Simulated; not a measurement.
# SnSe2 (layers cut from the bulk crystal): band gap by G0W0 on HSE06, part 2 of 2

How far does one-shot GW move the HSE06 gap of SnSe2 (layers cut from the bulk crystal)?

HSE06, then G0W0 on it, plane waves, PAW. Known limits of the many-body steps: finite bands, screening cutoff and k mesh; no spin-orbit coupling in G0W0; screening cutoff under 40 eV.

So far. Step 2 (The starting point: HSE06): Over mesh and listed points the gap is 1.286 eV, from k = (0.150, 0.000, 0.000) to k = (0.500, 0.000, 0.000). The least direct gap found is 1.590 eV, at k = (0.500, 0.000, 0.000). On the 6×6×1 mesh alone the same run gives 1.289 eV, so that mesh misses an edge of HSE06: 1.289 − 1.286 = +0.003 eV.

In doubt: masses and optical values from hybrid runs of this build are listed as unsure (step 3), which bears on the screening that GW takes from such a start.

### Step 3. The quasiparticle correction

G0W0 replaces the xc potential by a self-energy built once from the orbitals of the start. Levels are corrected in the window of bands that the input names, at points of the mesh.

This step: G0W0 on HSE06, plane waves, PAW; PAW set soft_1.

The input, input.yaml:

```yaml
crystal:
  lattice:
    - [3.8365779286, 0.0, 0.0]
    - [-1.9182889643, 3.3225739498, 0.0]
    - [0.0, 0.0, 41.6]
  atoms:
    - { symbol: Se, position: [0.3333333333, 0.6666666667, 0.3897155451] }
    - { symbol: Sn, position: [0.0, 0.0, 0.4280343979] }
    - { symbol: Se, position: [0.6666666667, 0.3333333333, 0.4663695837] }
    - { symbol: Se, position: [0.3333333333, 0.6666666667, 0.5336304163] }
    - { symbol: Sn, position: [0.0, 0.0, 0.5719656021] }
    - { symbol: Se, position: [0.6666666667, 0.3333333333, 0.6102844549] }
  periodic: [true, true, false]
kpoints:
  mp_grid: { grid: [6, 6, 1] }
hamiltonian:
  xc: hse06
  pseudopotentials: { kind: paw, paw: { folder: soft_1 } }
scf:
  occupations: { method: fixed }
gw:
  n_empty_bands: 293
  ecut_chi: 39
  qp_bands: [v2, c2]
  qp_kpoints: band_edges
  screening: { model: contour_deformation }
```

Run with:

```
$ dft run input.yaml --threads 2 --pin off --max-ram 92160MiB --backend cuda --events-out ev --progress --plain --runs-dir out --devices 1 --max-vram 13GiB
```

Numbers of over 12 decimals in the logs are rounded to 6 here.

What it wrote:

```text
GPUs: using 1 of 1 available (devices: 1).
[...]
GPU FFT provider: cuFFT
GPU libraries: cuBLAS 13.8.2, cuFFT 12.4.0, cuSOLVER 12.3.4
Crystal: 6 atoms, lattice volume = 530.288 Å³
Basis set: ecut = 420 eV, 10375 PW (Γ)
Bands: 56, of which v1, the nominal top of the filled ones, is band 46 counted from 1 (45 counted from 0)
Symmetry: 12 space group operations
[...]
k-points: 7 of 36
[...]
GPU buffer pool allocated for 209952 grid points (all kernels)
[...]
SCF iter   8: F=-33926.889088 eV  HF=-33926.889105 eV  |F-HF|=1.71e-5  |Δ(HF+E_count)|=   8.07e-5  Δρ=5.42e-5  dr2=2.59e-5  ethr=1.46e-6  ⟨swp⟩=3.1  Hψ=908  notcnv=0
SCF 1 stopped early in 8 iterations: F = -33926.889088 eV  dr2 = 2.59e-5
[...]
GPU FFT provider: cuFFT
GPU libraries: cuBLAS 13.8.2, cuFFT 12.4.0, cuSOLVER 12.3.4
[...]
GPU buffer pool allocated for 209952 grid points (all kernels)
[...]
Frozen-core exchange: fock
SCF iter   1: F=—  HF=-33941.112806 eV  |F-HF|=—  |Δ(HF+E_count)|=         —  Δρ=2.81e-3  dr2=4.58e-2  ethr=2.81e-7  ⟨swp⟩=14.0  Hψ=2386  notcnv=0
[...]
SCF iter   6: F=-33941.109154 eV  HF=-33941.109164 eV  |F-HF|=9.61e-6  |Δ(HF+E_count)|=   4.03e-4  Δρ=5.80e-5  dr2=1.74e-5  ethr=1.23e-8  ⟨swp⟩=5.3  Hψ=1564  notcnv=0
SCF 2 stopped early in 6 iterations: F = -33941.109154 eV  dr2 = 1.74e-5
hybrid outer 1: dexx = +2.780e-2 eV, tail = 3.29e-4 eV
GPU FFT provider: cuFFT
GPU libraries: cuBLAS 13.8.2, cuFFT 12.4.0, cuSOLVER 12.3.4
GPU buffer pool allocated for 209952 grid points (all kernels)
[...]
Frozen-core exchange: fock
SCF iter   1: F=—  HF=-33941.109274 eV  |F-HF|=—  |Δ(HF+E_count)|=         —  Δρ=2.76e-5  dr2=3.01e-6  ethr=1.79e-6  ⟨swp⟩=2.6  Hψ=873  notcnv=0
[...]
SCF iter   5: F=-33941.109281 eV  HF=-33941.109281 eV  |F-HF|=3.70e-8  |Δ(HF+E_count)|=   9.89e-8  Δρ=2.13e-6  dr2=2.24e-8  ethr=5.65e-11  ⟨swp⟩=4.3  Hψ=1263  notcnv=0
SCF 3 converged in 5 iterations: F = -33941.109281 eV  dr2 = 2.24e-8
[...]
NSCF: frozen V_eff on 7 k-points
Exchange-term sweep: 0 of 7 (spin, k) points
Exchange-term sweep: 1 of 7 (spin, k) points
Exchange-term sweep: 2 of 7 (spin, k) points
Exchange-term sweep: 3 of 7 (spin, k) points
Exchange-term sweep: 4 of 7 (spin, k) points
Exchange-term sweep: 5 of 7 (spin, k) points
Exchange-term sweep: 6 of 7 (spin, k) points
Exchange-term sweep: 7 of 7 (spin, k) points
G₀W₀ screening: q 1/7
[... further progress lines ...]
[...]
Free energy (F): -33941.109282 eV
Frozen-core exchange: fock
[...]
Internal energy: -33941.109282 eV  (E = F + TS)
E sigma→0 (E₀):  -33941.109282 eV
Fermi energy:    -6.472783 eV
[...]
--- Band table (eV; the first three rows and the last of 7) ---
  k-point 0: bands = [... 42 lower, -6.7113, -6.7113, -6.5803, -6.5803, -4.4890, -3.5840, -2.6495, -2.5457]
  k-point 1: bands = [... 42 lower, -7.7385, -6.7935, -6.6879, -6.4728, -3.7339, -3.4049, -1.9132, -1.5242]
  k-point 2: bands = [... 42 lower, -7.6375, -7.0460, -6.9631, -6.6528, -4.7387, -4.3286, -1.6065, -1.3740]
  k-point 6: bands = [... 42 lower, -7.9384, -7.9384, -7.0805, -7.0805, -4.4467, -3.6226, -0.7914, -0.7914]
  the weakly bound empty levels are not read free of the cell's end (exact_exchange)
  guard bands above this table: 6 of the run's 56 bands. The solve was not asked for them (output.publish_guard_bands: true or output.eigenvalues: true publishes all)
--- G₀W₀: contour deformation, 6 samples at zero and on the imaginary axis and 2 off it, 36 q-points, 293 empty bands' worth ---
  eigenvalues of the whole cell's RPA ε∞ on this k-mesh (on a slab, of 1 + 4πα/V) = 1.2442, 3.4497, 3.4497; static W/v taken at q = 0 is 0.453330
  gw.qp_kpoints: band_edges: 6 of 7 stored k-points solved, in 1 pass; an edge of the gap read off the rows below is read off those points alone
    valence top: of the k-points left out ik 5 came nearest to being solved in a further pass, in band 46 (counted from 1, as in the quasiparticle table): it holds the edge there only if its correction is more favourable than any solved in that band by at least 0.515 eV; those differ by 0.052 eV
    conduction bottom: of the k-points left out ik 5 came nearest to being solved in a further pass, in band 47 (counted from 1, as in the quasiparticle table): it holds the edge there only if its correction is more favourable than any solved in that band by at least 0.890 eV; those differ by 0.111 eV
    ik  band        ε_KS         Σx   Σc(E_QP)       V_xc       Z   E_QP_lin       E_QP  E_QP is
     0    45     -6.5803   -17.4793     1.7672   -15.9542  0.7625    -6.3394    -6.3382  root
     0    46     -6.5803   -17.4793     1.7672   -15.9542  0.7625    -6.3394    -6.3382  root
     0    47     -4.4890   -11.3657    -2.5143   -14.5623  0.7953    -3.7991    -3.8067  root
     0    48     -3.5840   -11.4041    -2.7159   -14.8658  0.7846    -2.8254    -2.8383  root
     1    45     -6.6879   -17.3887     1.8470   -15.7706  0.7588    -6.4601    -6.4590  root
     1    46     -6.4728   -17.4988     1.7754   -15.9702  0.7637    -6.2271    -6.2260  root
     1    47     -3.7339   -11.3704    -2.7237   -14.8412  0.7770    -2.9737    -2.9869  root
     1    48     -3.4049   -11.6623    -2.8217   -15.2584  0.7708    -2.6144    -2.6305  root
     2    45     -6.9631   -17.2504     1.9273   -15.5255  0.7539    -6.7616    -6.7607  root
     2    46     -6.6528   -17.4174     1.8270   -15.8177  0.7607    -6.4265    -6.4255  root
     2    47     -4.7387   -10.7682    -2.5149   -13.9607  0.7840    -4.0530    -4.0611  root
     2    48     -4.3286   -10.4437    -2.7274   -13.8484  0.7815    -3.6415    -3.6513  root
     3    45     -7.1137   -17.2093     1.9718   -15.4308  0.7507    -6.9213    -6.9204  root
     3    46     -6.7737   -17.3844     1.8585   -15.7450  0.7588    -6.5556    -6.5546  root
     3    47     -5.1835   -10.5482    -2.4482   -13.6438  0.7859    -4.5294    -4.5362  root
     3    48     -4.8648   -10.8096    -2.4469   -13.9250  0.7844    -4.1887    -4.1964  root
     4    45     -7.1801   -16.9649     2.0497   -15.0915  0.7529    -7.0046    -7.0038  root
     4    46     -6.6211   -17.3337     1.8821   -15.6806  0.7613    -6.3932    -6.3921  root
     4    47     -3.6724   -11.3672    -2.8010   -14.9261  0.7692    -2.8992    -2.9145  root
     4    48     -3.6544   -11.6916    -2.7331   -15.1993  0.7692    -2.8634    -2.8798  root
     6    45     -7.0805   -17.0832     1.9979   -15.2801  0.7535    -6.8866    -6.8857  root
     6    46     -7.0805   -17.0832     1.9979   -15.2801  0.7535    -6.8866    -6.8857  root
     6    47     -4.4467   -10.5007    -2.6042   -13.7740  0.7802    -3.7689    -3.7776  root
     6    48     -3.6226   -11.1540    -2.8983   -14.7970  0.7640    -2.8603    -2.8780  root
```

The job ended after 88 s (1 × NVIDIA H100 80GB HBM3 (shared by 6 runs) with 2 threads of AMD EPYC 7R13 (Zen 3), shared host; peak memory 2.5 GiB).

Numbers from this step:

| Quantity | Value |
| --- | --- |
| bands summed | 339 |
| plane waves in the screening matrix | 253 |
| q-points in the mesh | 36 |
| G0W0 gap over the corrected points | 1.690 eV |
| k of the valence top | 0, 0.1667, 0 |
| k of the conduction bottom | 0, -0.5, 0 |
| starting gap on the mesh | 1.289 eV |
| Z at the valence top | 0.7637 |
| Z at the conduction bottom | 0.7859 |
| least direct G0W0 gap over the corrected points | 2.018 eV |

Over 6 of 7 irreducible mesh points the G0W0 gap is 1.690 eV, from k = (0.000, 0.167, 0.000) to k = (0.000, -0.500, 0.000). The HSE06 gap of this run on the mesh is 1.289 eV. The two states that bound the G0W0 gap lie that far apart at the start, so the correction of the gap is 1.690 − 1.289 = +0.401 eV.

Labels follow the order of the start: v1 is the top filled band, c1 the lowest empty one; levels that stay degenerate share a row, the window can cut a multiplet, doubted levels are not marked in this list, bands outside the window were not corrected, and the list may be a part of the corrected levels. The levels before and after the correction (eV, zero at the valence-band top of each column):

|  | conduction bottom | valence top |
| --- | --- | --- |
| HSE06 | 1.29 | 0.00 |
| G0W0 | 1.69 | 0.00 |

|  | level | occupation | energy (eV) |
| --- | --- | --- | --- |
| HSE06 | (0 0.167 0) v2 | 2 | -0.215 |
| HSE06 | (0 0.167 0) v1 | 2 | 0.000 |
| HSE06 | (0 0.167 0) c1 | 0 | 2.739 |
| HSE06 | (0 0.167 0) c2 | 0 | 3.068 |
| HSE06 | (0 -0.5 0) v2 | 2 | -0.641 |
| HSE06 | (0 -0.5 0) v1 | 2 | -0.301 |
| HSE06 | (0 -0.5 0) c1 | 0 | 1.289 |
| HSE06 | (0 -0.5 0) c2 | 0 | 1.608 |
| G0W0 | (0 0.167 0) v2 | 2 | -0.233 |
| G0W0 | (0 0.167 0) v1 | 2 | 0.000 |
| G0W0 | (0 0.167 0) c1 | 0 | 3.239 |
| G0W0 | (0 0.167 0) c2 | 0 | 3.595 |
| G0W0 | (0 -0.5 0) v2 | 2 | -0.694 |
| G0W0 | (0 -0.5 0) v1 | 2 | -0.329 |
| G0W0 | (0 -0.5 0) c1 | 0 | 1.690 |
| G0W0 | (0 -0.5 0) c2 | 0 | 2.030 |

The parts of the quasiparticle energy for the two states that bound the G0W0 gap, in eV on the run's own scale (QP = start + Σx + Σc − Vxc, with Σc at the quasiparticle energy):

| edge | k | band | start | Σx | Σc | Vxc | Z | QP |
| --- | --- | --- | --- | --- | --- | --- | --- | --- |
| valence top | (0.000, 0.167, 0.000) | 46 | −6.473 | −17.499 | 1.775 | −15.970 | 0.764 | −6.226 |
| conduction bottom | (0.000, -0.500, 0.000) | 47 | −5.184 | −10.548 | −2.448 | −13.644 | 0.786 | −4.536 |

For a hybrid start, Vxc holds its share of exact exchange.

### Step 4. Side by side

Each gap is the least one over the points named; times are wall times on shared hosts, not benchmarks. A G0W0 time includes the run's own self-consistent start. Runs with listed points see these and the mesh alone, so an edge that moves elsewhere is missed. Symmetry makes (0.500, 0.000, 0.000) and (0.000, -0.500, 0.000) one point.

| level | mesh | files, cutoff | bands summed, screening | points | gap (eV) | valence top | conduction bottom | least direct gap (eV) | time |
| --- | --- | --- | --- | --- | --- | --- | --- | --- | --- |
| HSE06 | 6×6×1 | soft_1 PAW, 420 eV | - | mesh and listed points | 1.286 | (0.150, 0.000, 0.000) | (0.500, 0.000, 0.000) | 1.590 | 49 s |
| G0W0@HSE06 | 6×6×1 | soft_1 PAW, 420 eV | 339, 39 eV | 6 of 7 irreducible mesh points | 1.690 | (0.000, 0.167, 0.000) | (0.000, -0.500, 0.000) | 2.018 | 88 s |

### Step 5. Summary of results

```json
{
 "HSE06 gap over mesh and listed points": "1.286 eV, from k = (0.150, 0.000, 0.000) to k = (0.500, 0.000, 0.000)",
 "G0W0@HSE06 gap over 6 of 7 irreducible mesh points": "1.690 eV, from k = (0.000, 0.167, 0.000) to k = (0.000, -0.500, 0.000)",
 "GW settings": "6×6×1 mesh, 293 empty bands, screening to 39 eV, PAW set soft_1 files",
 "known limits": "finite bands, screening cutoff and k mesh; no spin-orbit coupling in G0W0; screening cutoff under 40 eV"
}
```

Over 6 of 7 irreducible mesh points the G0W0 gap is 1.690 eV, from k = (0.000, 0.167, 0.000) to k = (0.000, -0.500, 0.000). The HSE06 gap of this run on the mesh is 1.289 eV. The two states that bound the G0W0 gap lie that far apart at the start, so the correction of the gap is 1.690 − 1.289 = +0.401 eV. The valence state moves by −6.226 − (−6.473) = +0.247 eV and the conduction state by −4.536 − (−5.184) = +0.648 eV, on the run's own scale; how far single levels stand from their limit in bands is not shown. Over mesh and listed points, HSE06 puts the valence top at k = (0.150, 0.000, 0.000), where no G0W0 correction was computed. The G0W0 gap over the whole zone is therefore not known from this run; at its settings it can only be equal to or under the 1.690 eV found, and no correction is carried over from another point. For the start itself the gap is 1.286 eV over mesh and listed points and 1.289 eV on the mesh of the G0W0 run. No second run with other bands and screening cutoff is shown, so the distance to the basis limit is not known. On another start, G0W0@PBE runs of this series (6×6×1 mesh, soft_1 PAW; not shown as steps) give 1.289 eV with 306 bands and 36 eV and 1.310 eV with 677 bands and 65 eV. G0W0 on other starts in this series, not shown as steps and not all at these settings: 1.289 eV on PBE (6×6×1, soft_1 PAW, 306 bands, 36 eV). Two runs of this series at another level, not shown as steps, test spin-orbit coupling. PBE+SOC against PBE: 0.643 − 0.659 = −0.016 eV. Mesh, set of files and cutoff are the same, but the valence top lies at another k point, so this need not be the shift of one pair of states. The spin-orbit run sees mesh and listed points alone, so its gap is an upper bound: the coupling can move an edge off these points, and the change over the zone, its sign included where it is small, is not known. What spin-orbit coupling does to the G0W0 levels was not computed, so no sum with the G0W0 gap is formed. The G0W0 runs are scalar-relativistic. No pair of G0W0 runs that differ in the mesh alone is shown (6×6×1 is a supercell whose nearest images lie 23 Å apart), so the error from the mesh is not known here. G0W0 is shown with one set of atomic data (soft_1 PAW), so the error from the files is not known here. A screening cutoff under 40 eV is crude: G0W0@HSE06 with 339 bands at 39 eV.

[Paths, hosts, dates, memory and timing lines, banners, echoed tables and standing remarks are left out of the program output.]

[Logs are printed without paths, hosts, clocks, repeated set-up lines and the standing remarks that a program may print on its own settings, such as how far it seeks lower states.]

[Runs of the session that timed out or met a known fault of the program may be left out.]

[Cells called generated may have been cut or substituted from an entry of the Crystallography Open Database or the Materials Project.]

[Hosts, paths, dates, database ids (printed as entryN), source tags and the programs' standing remarks are cut or masked in the printed files.]
